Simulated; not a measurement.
# AlP (F-43m): top mode with the field, highest of q along x, y and z against volume, fitted and tested on a withheld row

The database entry behind the starting cell differs from later determinations by our own check (0.1 to 0.3 % short, probably kX units), so it need not match the best structure at ambient conditions.

System: AlP (F-43m), 1 Al and 1 P in the cell. From the study “AlP (F-43m): zone-centre modes under pressure”.

Method: DFT LDA, scalar-relativistic, plane waves, PAW; PAW set soft_1. Settings shared by all rows: cutoff 420 eV. These are harmonic frequencies at zero temperature: anharmonic shifts, linewidths and thermal expansion are left out. The PAW files were made for PBE; the program adapts parts of them to the functional of the run, but their partial waves stay those of PBE, an approximation that was not tested in this session. Only the zone centre was solved, so an instability at another wavevector cannot show here.

Each row is one cell with its response, relaxed at fixed volume as far as symmetry leaves anything free; energies are extrapolated to zero smearing, and E0 is that at rest; shape and atoms are relaxed in each cell where symmetry leaves them free.

Results; the value marked ? is withheld:

| volume (Å³/atom) | top mode with the field, highest of q along x, y and z (cm⁻¹) |
| --- | --- |
| 18.05 | 549.62 |
| 18.452 | 537.58 |
| 18.853 | 526.02 |
| 19.254 | ? |
| 19.655 | 504.19 |
| 19.855 | 498.99 |
| 20.056 | 493.87 |
| 20.457 | 483.94 |
| 20.858 | 474.35 |
| 21.259 | 465.08 |

**Question.** Fit the rows given and predict the top mode with the field, highest of q along x, y and z at volume = 19.254 Å³/atom.

**Law.** A mode with a constant Grüneisen parameter γ obeys ln ω = const − γ ln V, a straight line in u = ln(V/19.855). In symbols, ln ω = c0 + c1 u, with top mode with the field, highest of q along x, y and z in cm⁻¹.

**Fit.** Least squares on 9 rows: the means are -0.008106 for u and 6.22062 for ln ω; the sums about the means are Sxx = 0.0247376 and Sxy = -0.0252419. So c1 = Sxy/Sxx = -1.0204 and c0 = 6.22062 − c1 × (-0.008106) = 6.21235.

| volume (Å³/atom) | u | ln ω | computed | fit | computed − fit |
| --- | --- | --- | --- | --- | --- |
| 18.05 | -0.09531 | 6.3092 | 549.62 | 549.827 | -0.207 |
| 18.452 | -0.073283 | 6.2871 | 537.58 | 537.607 | -0.027 |
| 18.853 | -0.051784 | 6.2653 | 526.02 | 525.942 | 0.078 |
| 19.655 | -0.010124 | 6.2230 | 504.19 | 504.053 | 0.137 |
| 19.855 | 0 | 6.2126 | 498.99 | 498.872 | 0.118 |
| 20.056 | 0.010072 | 6.2023 | 493.87 | 493.771 | 0.099 |
| 20.457 | 0.029869 | 6.1820 | 483.94 | 483.897 | 0.043 |
| 20.858 | 0.049282 | 6.1619 | 474.35 | 474.406 | -0.056 |
| 21.259 | 0.068324 | 6.1422 | 465.08 | 465.277 | -0.197 |

The slope gives γ = −c1 = 1.02: the frequency falls as the cell expands.

**Prediction.** At volume = 19.254 Å³/atom, u = -0.030737, the fit gives ln ω = 6.2437, so the law predicts 514.767 cm⁻¹. The computed value is 514.90 cm⁻¹, 0.133 above the prediction (under 0.1 % of it). The row lies between fitted rows, so this is an interpolation.

Measured cost of this study's runs, whether or not they are used above (LDA, AlP, 2 atoms, cutoff 420 eV), all on 4 threads of Arm Neoverse N1, shared host:

| run | k-mesh | runs | wall time |
| --- | --- | --- | --- |
| cell relaxation | 8×8×8 | 1 | 3.2 s |
| cell relaxation | 12×12×12 | 1 | 3.8 s |
| DFPT phonons and Raman tensors | 12×12×12 | 1 | 1.8 min |
| SCF | 12×12×12 | 9 | 1.5 to 1.8 s each |
| DFPT phonons | 12×12×12 | 9 | 26 to 30 s each |

[Hosts, paths, dates, database ids (printed as entryN), source tags and the programs' standing remarks are cut or masked in the printed files.]
